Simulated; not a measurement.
# V_O in Ga2O3 (R-3c), charge 0, part 2 of 2

Wanted: the geometry of V_O at charge 0 in Ga2O3 (R-3c), and the states that it brings. We take a cell of 80 host atoms with 1 O taken out.

Plane-wave PAW DFT, PBEsol; relaxation and single points of a defect supercell.

So far: The structure; Relaxation, PBEsol.

### 3. Single point

Level of this step: plane-wave PAW DFT, PBEsol; single point of a neutral defect supercell on the structure relaxed with PBEsol; PAW set soft_1.

The relaxed structure is kept and the sampling changed to a 2×2×2 shifted mesh. This run also reports how far each state near the gap is spread.

The sampling is now a 2×2×2 shifted mesh.

Contents of q0.point/input.yaml:

```yaml
crystal:
  checkpoint: "../q0.relax.run"
  host: checkpoint
basis:
  ecutwfc: 420
  xc_grid: 2
hamiltonian:
  xc: pbesol
  pseudopotentials: { kind: paw, paw: { folder: soft_1 }, xc_functional: pbe }
kpoints:
  mp_grid: { grid: [2, 2, 2], shift: [0.5, 0.5, 0.5] }
scf:
  occupations: { method: fermi_dirac, width: 0.01 }
  max_iter: 80
output:
  forces: true
  eigenvalues: true
  charged_corrections:
    epsilon: [4.48, 4.48, 4.34]
    static_epsilon: [13.08, 13.08, 18.82]
    defect_position: [0.625, 0.276392, 0.473608]
  eigenstates: { localisation: true }
  populations: true
  band_densities: [{ bands: [v1, v1] }, { bands: [c1, c1] }]
  write_density: true
  write_potential: true
  volumetric_format: npy
  elf: true
checkpoint:
  read: "../q0.relax.run"
  write: "../q0.point.run"
  compress: false
  write_wavefunctions: false
  write_every: 100000
```

Started as:

```bash
$ dft run input.yaml --threads 4 --pin off --max-ram 15073MiB --backend cpu --events-out ev --progress --plain --runs-dir out
```

Numbers of over 12 decimals in the logs are rounded to 6 here.

The program printed:

```text
[...]
crystal.checkpoint: the structure is that of <dir>, a `relax` run, at its step 7: its result, under pbesol at a charge of 0 e; 79 atoms read, 0 with a starting moment; crystal.structure_sha256 for this input is
[...]
Crystal: 79 atoms, lattice volume = 776.784 Å³
Basis set: ecut = 420 eV, 15215 PW (Γ), exchange–correlation on 144×144×144 points (8 copies of the dense FFT grid, shifted against one another)
Bands: 428, of which v1, the nominal top of the filled ones, is band 349 counted from 1 (348 counted from 0)
Symmetry: 1 space group operations
[...]
k-points: 4 of 8 (time reversal used)
[...]
Stability of the state it starts from, as read at its close in the unpolarized treatment: not read negative (Ritz values of 1 − χ₀K, real part plus size of imaginary part, from 0.97 to 1.5, by its mixing steps under no symmetry)
[...]
iter 1 solved again at ethr=4.88e-6 eV; its pass at ethr=3.10e-3 eV (dr2=3.41e-2 eV) is discarded
[...]
SCF iter   8: F=-146171.226419 eV  HF=-146171.226419 eV  |F-HF|=9.02e-10  |Δ(HF+E_count)|=   1.63e-9  Δρ=1.49e-6  dr2=1.57e-8  ethr=1.43e-11  ⟨swp⟩=7.8  Hψ=9249  notcnv=0
SCF 1 converged in 8 iterations: F = -146171.226419 eV  dr2 = 1.57e-8
[...]
SCF converged after 8 iterations
Free energy (F): -146171.226419 eV
[...]
Internal energy: -146171.226419 eV  (E = F + TS)
E sigma→0 (E₀):  -146171.226419 eV
Fermi energy:    11.434336 eV
[...]
--- Forces (eV/Å), atoms counted from 1 ---
  atom   1  Ga     0.31370270     0.03607523     0.20154362
  atom   2  Ga     0.01557489     0.00712675     0.04520845
  [... 12 atoms left out ...]
  atom  15  O     -0.03928816    -0.04031201    -0.08779387
  [... 3 atoms left out ...]
  atom  19  O      0.01382404    -0.08623935    -0.00833372
  [... 22 atoms left out ...]
  atom  42  Ga    -0.18877171    -0.25354744    -0.20159575
  [... 3 atoms left out ...]
  atom  46  O      0.05717365     0.00406638    -0.05150928
  [... 5 atoms left out ...]
  atom  52  Ga    -0.06681453     0.09482064     0.09431656
  atom  53  Ga    -0.04832806     0.10500397    -0.09402603
  atom  54  O      0.05409434     0.01410331     0.08775739
  [... 1 atom left out ...]
  atom  56  O     -0.03208057    -0.04721990     0.05157173
  [... 22 atoms left out ...]
  atom  79  O      0.06814262    -0.05537133     0.00825586
  max |Σ_I F_I| component: 1.41e-5 eV/Å
--- Band table (eV) ---
[...]
[... further k-points left out ...]
--- Löwdin populations: 79 sites ---
  site symbol       q [e]
     0     Ga     12.2502
     1     Ga     11.9841
  [... 12 atoms left out ...]
    14      O      6.6384
  [... 3 atoms left out ...]
    18      O      6.6387
  [... 22 atoms left out ...]
    41     Ga     12.2498
  [... 3 atoms left out ...]
    45      O      6.6453
  [... 5 atoms left out ...]
    51     Ga     12.0264
    52     Ga     12.0264
    53      O      6.6384
  [... 1 atom left out ...]
    55      O      6.6453
  [... 22 atoms left out ...]
    78      O      6.6387
  spilling = 0.002467 (of n_electrons = 698.000000)
--- Band densities, each state counted as filled ---
  window                                       electrons  max residual (eV)  cut levels
  bands: [v1, v1]                               2.000000             3.1e-9           0
  bands: [c1, c1]                               2.000000             2.7e-4           0
```

Elapsed: 2.9 min, on 4 threads of Arm Neoverse V1, shared host; peak memory 5.8 GiB.

Reading the cycles: dr2 is the Hartree energy of the density residual (eV), the measure of convergence; HF is the Harris–Foulkes estimate of the energy, which meets the free energy F at convergence.

Under PBEsol at a 2×2×2 shifted mesh the largest force component on this structure is 0.31 eV/Å, so it isn't at rest in these settings.

States next to the filling edge at the first k-point, on the run's own zero (eigenstates.tsv). The participation number counts the atoms that a state is spread over, of 79; bands count from 0.

| spin | band | energy (eV) | occupation | participation | largest share on | share |
| --- | --- | --- | --- | --- | --- | --- |
| both | 343 | 8.631 | 2.00 | 39.4 | O75 | 0.05 |
| both | 344 | 8.659 | 2.00 | 43.3 | O9 | 0.04 |
| both | 345 | 8.675 | 2.00 | 31.6 | O8 | 0.06 |
| both | 346 | 8.690 | 2.00 | 22.9 | O7 | 0.10 |
| both | 347 | 8.737 | 2.00 | 20.3 | O26 | 0.11 |
| both | 348 | 10.312 | 2.00 | 12.8 | Ga1 | 0.17 |
| both | 349 | 12.326 | 0.00 | 69.1 | Ga1 | 0.04 |
| both | 350 | 13.571 | 0.00 | 19.5 | Ga42 | 0.14 |
| both | 351 | 13.947 | 0.00 | 34.3 | Ga42 | 0.09 |
| both | 352 | 14.136 | 0.00 | 21.7 | Ga52 | 0.11 |
| both | 353 | 14.659 | 0.00 | 30.8 | Ga52 | 0.10 |

Under PBEsol at the first k-point of a 2×2×2 shifted mesh, the highest filled state is spread over 13 of 79 atoms, and the lowest empty one, 2.01 eV above it, is spread over 69 of 79 atoms.

Valence electrons by atom (Löwdin), nearest atoms first, with the excess over far atoms of the same element, which can also hold differences between inequivalent host sites (the log counts sites from 0):

| atom | distance from the centre (Å) | electrons | excess |
| --- | --- | --- | --- |
| Ga42 | 1.71 | 12.250 | 0.269 |
| Ga1 | 1.72 | 12.250 | 0.269 |
| Ga52 | 2.17 | 12.026 | 0.045 |
| Ga53 | 2.17 | 12.026 | 0.045 |
| O79 | 2.56 | 6.639 | -0.005 |
| O19 | 2.57 | 6.639 | -0.005 |
| O15 | 2.69 | 6.638 | -0.006 |
| O54 | 2.69 | 6.638 | -0.006 |

Smooth density of the highest filled band in the ac plane at fractional y = 0.276, through the centre, with atoms of Ga and O within 0.45 Å of it.

Ten even steps from '_' (0.00 Å⁻³) to '@' (0.14 Å⁻³), each cell a mean:
```
____________________________________________________________
____________________________________________________________
____________________________________________________________
____________________________________________________________
____________________________________________________________
____________________________________________________________
____________________________________________________________
____________________________________________________________
____________________________________________________________
____________________________....::::....____________________
____________________....____..--======--::__________________
______________________==::__..==********++--____::::________
______....____________....____--**##%%%%%%**==..__....______
______________________________..--++##%%@@@@##--..__________
__________________________________::==++##@@##--::__________
____________________________________..::--++**--....________
________________________________________....::--::..________
____________________________________________________________
____________________________________________________________
____________________________________________________________
____________________________________________________________
____________________________________________________________
____________________________________________________________
____________________________________________________________
```
Columns run along a (10.7 Å), rows up along c (10.7 Å). Atoms in or near the plane, at fractional coordinates: Ga at (0.32, 0.32), O at (0.37, 0.03), O at (0.12, 0.47), Ga at (0.32, 0.82), O at (0.38, 0.53), O at (0.12, 0.97), Ga at (0.80, 0.33), O at (0.87, 0.03), Ga at (0.82, 0.82), O at (0.87, 0.53), O at (0.62, 0.97).

Smooth density of the lowest empty band in the ac plane at fractional y = 0.276, through the centre, with atoms of Ga and O within 0.45 Å of it.

Values in units of 1e-2 Å⁻³, 13 rows by 16 columns, each cell a mean:
```
0.1 0.8 2.1 0.2 0.2 0.2 0.2 0.1 0.1 0.9 1.7 0.2 0.2 0.3 0.4 0.1
0.1 0.1 0.1 0.1 0.5 0.4 0.3 0.1 0.1 0.0 0.1 0.1 0.4 0.3 0.3 0.1
0.1 0.0 0.1 0.1 0.4 0.4 0.5 0.2 0.1 0.1 0.0 0.1 0.3 0.3 0.4 0.2
0.1 0.1 0.2 0.2 0.1 0.2 0.2 0.2 0.1 0.1 0.1 0.1 0.1 0.2 0.2 0.2
0.1 0.3 0.5 0.3 0.1 0.1 0.2 0.3 0.3 0.4 0.4 0.2 0.1 0.1 0.1 0.1
0.0 0.2 0.3 0.4 0.1 0.8 0.3 0.8 0.9 0.5 0.6 0.4 0.1 0.3 0.2 0.2
0.1 1.4 1.6 0.1 0.2 1.1 0.9 0.5 1.4 0.9 0.8 1.2 0.5 0.5 0.6 0.2
0.2 0.2 0.7 0.1 0.4 0.3 0.1 0.1 0.5 0.7 0.9 2.3 2.2 0.8 0.2 0.1
0.0 0.1 0.1 0.1 0.4 0.3 0.3 0.1 0.1 0.1 0.3 1.3 1.9 1.1 0.8 0.1
0.1 0.1 0.1 0.1 0.2 0.3 0.3 0.1 0.1 0.1 0.1 0.2 0.7 0.9 0.5 0.2
0.1 0.2 0.3 0.2 0.1 0.1 0.1 0.1 0.1 0.1 0.2 0.1 0.1 0.1 0.1 0.1
0.1 0.2 0.4 0.3 0.1 0.1 0.1 0.1 0.0 0.1 0.2 0.2 0.1 0.0 0.1 0.1
0.1 0.6 0.5 0.2 0.1 0.7 0.2 0.1 0.1 0.7 0.2 0.1 0.1 0.6 0.3 0.1
```
Columns run along a (10.7 Å), rows up along c (10.7 Å). Atoms in or near the plane, at fractional coordinates: Ga at (0.32, 0.32), O at (0.37, 0.03), O at (0.12, 0.47), Ga at (0.32, 0.82), O at (0.38, 0.53), O at (0.12, 0.97), Ga at (0.80, 0.33), O at (0.87, 0.03), Ga at (0.82, 0.82), O at (0.87, 0.53), O at (0.62, 0.97).

Electrostatic potential energy in the ac plane at fractional y = 0.276, through the centre, with atoms of Ga and O within 0.45 Å of it. With pseudopotentials it is smooth inside the atoms' cores, unlike the true potential.

Values in eV, 13 rows by 16 columns, each cell a mean:
```
 10  -8 -22   1   5   0  -2  10  10  -8 -22   1   5   0  -2  10
 13  14   9   7   6  11   6  12  13  13   8   7   6  11   6  12
 12  13  15  14   7  10   6   8  12  12  14  14   7  10   7   7
 10   5   8  13  14  10   7  10  10   5   8  13  14  10   6   9
 12   4   0   6  14  15  14  14  13   6   0   6  13  15  14  14
 12   4   5   6  10   1  10  12  13  13   8   8   8  -1  10  12
  8 -18 -17   7  10  -9  -9   9  10  13  14  10   8 -11  -7  10
 12   7  -9   1   3   6   7  12  11  13  14   5   7   6   9  12
 13  14  15  12   6  14   7  10  13  14  14   9   9  14   4  12
 11   9  13  14  12   6   4   7  11  10  13  14  10   6   4  11
 11   2   3  10  14  14  13  12  11   3   3  10  14  14  13  13
 13   8   1   4  12  13  14  13  13   8   1   4  12  13  14  14
  9 -11  -2  10   8 -15   0  11   9 -11  -2  10   8 -15   0  11
```
Columns run along a (10.7 Å; values clipped at the 3rd and 97th percentile), rows up along c (10.7 Å). Atoms in or near the plane, at fractional coordinates: Ga at (0.32, 0.32), O at (0.37, 0.03), O at (0.12, 0.47), Ga at (0.32, 0.82), O at (0.38, 0.53), O at (0.12, 0.97), Ga at (0.80, 0.33), O at (0.87, 0.03), Ga at (0.82, 0.82), O at (0.87, 0.53), O at (0.62, 0.97).

From the caveats of place-levels on the PBEsol run of this state at a 2×2×2 shifted mesh, each cut to its opening words:

- charge 0: its displacements don't fall off away from the defect: farther atoms stand 0.011 Å off the host's places

### 4. Outcome

| Item | Value |
| --- | --- |
| charge | 0 |
| total moment | none, the run has no spin polarisation |
| energy gained in the first finished relaxation of this state as set up | 1.71 eV, from the randomly displaced start |
| largest displacement from the ideal sites | 0.23 Å |
| atoms nearest to the centre | Ga 1.71, Ga 1.72, Ga 2.17, Ga 2.17, O 2.56, O 2.57 Å |
| highest filled state at the first k-point | spread over 13 of 79 atoms |
| lowest empty state at the first k-point | 2.01 eV above it, spread over 69 of 79 atoms |

**Reading.** At charge 0 the cell relaxes by 1.71 eV from its start (a figure that depends in part on that start) in its first finished relaxation; after the last one (PBEsol) atoms stand up to 0.23 Å from the ideal sites; at the first k-point the highest filled state is spread over 13 of 79 atoms and the lowest empty one lies 2.01 eV above it. place-levels (PBEsol) holds charge 0 at 0 μB, and puts (+1/0) at 2.03 eV (no change of the lowest state) and (0/−1) at 2.70 eV (with band filling) above the valence top, with a gap of 2.70 eV. The energy fell by 1.712 eV from the randomly displaced start; against the sites as typed, Ga1 ends farthest off, by 0.23 Å, once the mean shift is taken out. Keep in mind: PBEsol makes the gap too small and tends to spread out bound carriers; force components of up to 0.31 eV/Å remain in a run at the final settings.

[Logs are printed without paths, hosts, clocks, repeated set-up lines and the standing remarks that a program may print on its own settings, such as how far it seeks lower states.]

[Hosts, paths, dates, database ids (printed as entryN), source tags and the programs' standing remarks are cut or masked in the printed files.]

[A defect's name tells the site on which it was built; relaxed atoms can leave that site.]

[For some hosts the program warned that the k-mesh of the response run may be too coarse for force constants and the static dielectric constant; such warnings are not shown here.]
